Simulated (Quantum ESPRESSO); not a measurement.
# The (001) face of hcp Tl (6-atom slab): surface electronic structure, part 7 of 7

How far below the vacuum do the levels of the (001) face of hcp Tl (6-atom slab) lie, and where along the normal do they sit? Spin–orbit coupling is left out of the bands unless a step names it.

Quantum ESPRESSO 7.5; DFT, PBEsol, plane waves, ultrasoft GBRV pseudopotentials, scalar-relativistic.

So far, work function, upper face (eV): step 7 (planar potential and vacuum level) 3.74.

### 8. Bands by layer (continued)

Peaks of A(k,E) at the labelled points: for each region the eleven nearest the zero at most, each over 6 % of that point's highest, and the highest may be left out; weight and spread sum the levels within three half widths or 0.3 eV, so near peaks share levels. Peaks of the spectral function, the first 40 of 66 rows:

```
point  weight on  E (eV)  A (1/eV)  weight near the peak  rms spread of levels (eV)
    K      total   -4.34     6.307                     6                      0.169
    K      total   -1.16     2.563                     4                      0.224
    K      total   -0.68     5.027                     5                      0.338
    K      total     0.1     4.425                     4                      0.293
    K      total    0.66      2.72                     5                      0.474
    K      total     1.2         4                     4                      0.325
    K      total     2.4     1.952                     1                          0
    K        top    -4.2     1.139                 0.985                      0.145
    K        top    -0.7     0.685                 0.701                      0.329
    K        top     0.1     0.962                 0.954                      0.305
    K        top    0.66     0.635                 1.064                      0.459
    K        top    1.18     0.743                 0.817                      0.344
    K        top     2.4     0.198                  0.08                          0
    K     middle   -4.52     1.049                 1.011                      0.198
    K     middle   -4.16     0.878                 1.011                      0.198
    K     middle   -1.18      0.58                 0.773                       0.26
    K     middle   -0.66     0.901                 0.994                      0.374
    K     middle   -0.14      0.59                 0.833                      0.322
    K     middle    0.68     0.362                 0.659                      0.441
    K     middle    1.18     0.716                 0.616                      0.283
    K     middle    2.42     0.436                  0.24                          0
    Γ      total    -6.9     1.643                     1                          0
    Γ      total   -5.72     1.648                     1                          0
    Γ      total   -2.38     1.645                     1                          0
    Γ      total   -0.98     1.658                     1                          0
    Γ      total    0.84     1.658                     1                          0
    Γ      total    2.56     1.859                     2                      0.261
    Γ        top    -6.9     0.335                 0.207                          0
    Γ        top   -5.72     0.186                  0.11                          0
    Γ        top   -2.38     0.247                 0.147                          0
    Γ        top   -0.98     0.422                 0.258                          0
    Γ        top    0.84     0.444                  0.27                          0
    Γ        top    2.54     0.456                 0.367                      0.233
    Γ     middle    -6.9     0.237                 0.143                          0
    Γ     middle   -5.72     0.326                   0.2                          0
    Γ     middle   -2.38     0.286                 0.176                          0
    Γ     middle   -0.98     0.187                 0.112                          0
    Γ     middle    0.84     0.186                 0.113                          0
    Γ     middle    2.54     0.181                 0.119                      0.142
    M      total   -5.42      2.63                     3                       0.31
```

States with weight above 0.08 nearest the zero at K of the zone, within the window kept, -8.0 to 2.9 eV (levels that the program groups as degenerate share a row):

```
E (eV)  weight, total  weight, top  weight, middle
 -4.13           2.00         0.48            0.40
 -1.20           1.00         0.05            0.28
 -0.80           1.00         0.16            0.03
 -0.66           2.00         0.23            0.46
 -0.15           1.00         0.25            0.22
  0.13           2.00         0.44            0.15
  0.66           1.00         0.26            0.12
  1.19           2.00         0.36            0.38
  1.57           1.00         0.19            0.11
  2.41           1.00         0.08            0.24
```

States with weight above 0.08 nearest the zero at Γ of the zone, within the window kept, -8.0 to 2.9 eV (levels that the program groups as degenerate share a row):

```
E (eV)  weight, total  weight, top  weight, middle
 -6.89           1.00         0.21            0.14
 -5.71           1.00         0.11            0.20
 -2.38           1.00         0.15            0.18
 -0.98           1.00         0.26            0.11
  0.83           1.00         0.27            0.11
  2.54           1.00         0.27            0.11
```

States with weight above 0.08 nearest the zero at M of the zone, within the window kept, -8.0 to 2.9 eV (levels that the program groups as degenerate share a row):

```
E (eV)  weight, total  weight, top  weight, middle
 -4.50           1.00         0.24            0.18
 -4.44           1.00         0.17            0.06
 -2.34           1.00         0.18            0.24
 -2.15           1.00         0.08            0.18
 -1.71           1.00         0.33            0.07
 -1.25           1.00         0.09            0.15
 -0.82           1.00         0.25            0.14
  0.04           1.00         0.10            0.23
  1.76           1.00         0.16            0.17
  2.88           1.00         0.28            0.11
```

### 9. Other settings: self-consistent run

The geometry of step 6 again, with the density grid and the solver changed.

This step: DFT, PBEsol, plane waves, ultrasoft GBRV pseudopotentials, scalar-relativistic; changed: ecutrho = 240.0, diagonalization = "ppcg" (Quantum ESPRESSO 7.5).

Other settings are tried.

scf.in reads:

```
&control
  calculation = 'scf'
  prefix = 'pes'
  outdir = './tmp'
  pseudo_dir = './pp'
  tprnfor = .true.
/
&system
  ibrav = 0
  nat = 6
  ntyp = 1
  ecutwfc = 40.0
  ecutrho = 240.0
  occupations = 'smearing'
  nbnd = 50
  smearing = 'fd'
  degauss = 0.00367
/
&electrons
  conv_thr = 3.6e-08
  mixing_beta = 0.3
  electron_maxstep = 120
  mixing_mode = 'local-TF'
  diagonalization = 'ppcg'
/
ATOMIC_SPECIES
Tl 204.3800 tl_pbesol_v1.2.uspp.F.UPF
CELL_PARAMETERS angstrom
 3.455999730 0.000000000 0.000000000
 -1.727999860 2.992982160 0.000000000
 0.000000000 0.000000000 29.812497350
ATOMIC_POSITIONS crystal
Tl 0.333333330 0.666666670 0.731630930
Tl 0.666666670 0.333333330 0.638543580
Tl 0.333333330 0.666666670 0.546331240
Tl 0.666666670 0.333333330 0.453668760
Tl 0.333333330 0.666666670 0.361456420
Tl 0.666666670 0.333333330 0.268369070
K_POINTS automatic
12 12 1 0 0 0
```

Command:

```console
> OMP_NUM_THREADS=1 mpirun -n 4 pw.x -nk 4 -in scf.in > scf.out
```

What it wrote:

```text
[banner, memory and clock lines left out]
Program PWSCF v.7.5 starts

          URL

 %%%%%%%%%%%%%%%%%%%%%%%%%%%%%%%%%%%%%%%%%%%%%%%%%%%%%%%%%%%%%%%%%%%%%%%%%%%%%%
     Error in routine iosys (1):
MPI_ABORT was invoked on rank 3 in communicator MPI_COMM_WORLD
  Errorcode: 1

NOTE: invoking MPI_ABORT causes Open MPI to kill all MPI processes.
You may or may not see output from other processes, depending on
exactly when Open MPI kills them.
     PPCG diagonalization not supported anymore (Dec. 2024)
 %%%%%%%%%%%%%%%%%%%%%%%%%%%%%%%%%%%%%%%%%%%%%%%%%%%%%%%%%%%%%%%%%%%%%%%%%%%%%%

     stopping ...

"abort". This may have caused other processes in the application to be
terminated by signals sent by prterun (as reported here).
```

Run time: 1.7 s. Hardware: 4 MPI ranks of Intel Xeon at 2.50GHz (Skylake/Cascade Lake), shared host.

The run ended with an error.

### 10. Summary of results

| Property | Result |
| --- | --- |
| work function | 3.74 eV |

The Fermi level of the (001) face of hcp Tl (6-atom slab) lies 3.74 eV below the vacuum. No level with weight over 0.3 between −3.0 and 3.0 eV at the labelled points has over 36 % of its weight in the top region and under 6 % in the middle, the test used here for a surface state; levels near these limits can still be surface states of a thicker slab. Small or evenly spaced maxima in the DOS and spectra can be ripples of the k-mesh or the slab's few quantum-well levels. Spin–orbit coupling is left out, which matters for the heavy atoms here. The slab's own atoms span 13.8 Å, so bulk bands appear as a few quantum-well levels, and states of the two faces can mix.

[Logs are printed without paths, hosts, clocks, repeated set-up lines and the standing remarks that a program may print on its own settings, such as how far it seeks lower states.]

[Hosts, paths, dates, database ids (printed as entryN), source tags and the programs' standing remarks are cut or masked in the printed files.]

[Maps of the electrostatic potential energy from the unnamed code leave out the sawtooth potential of an applied field or a dipole correction, so their vacuum need not be flat; work functions include it.]
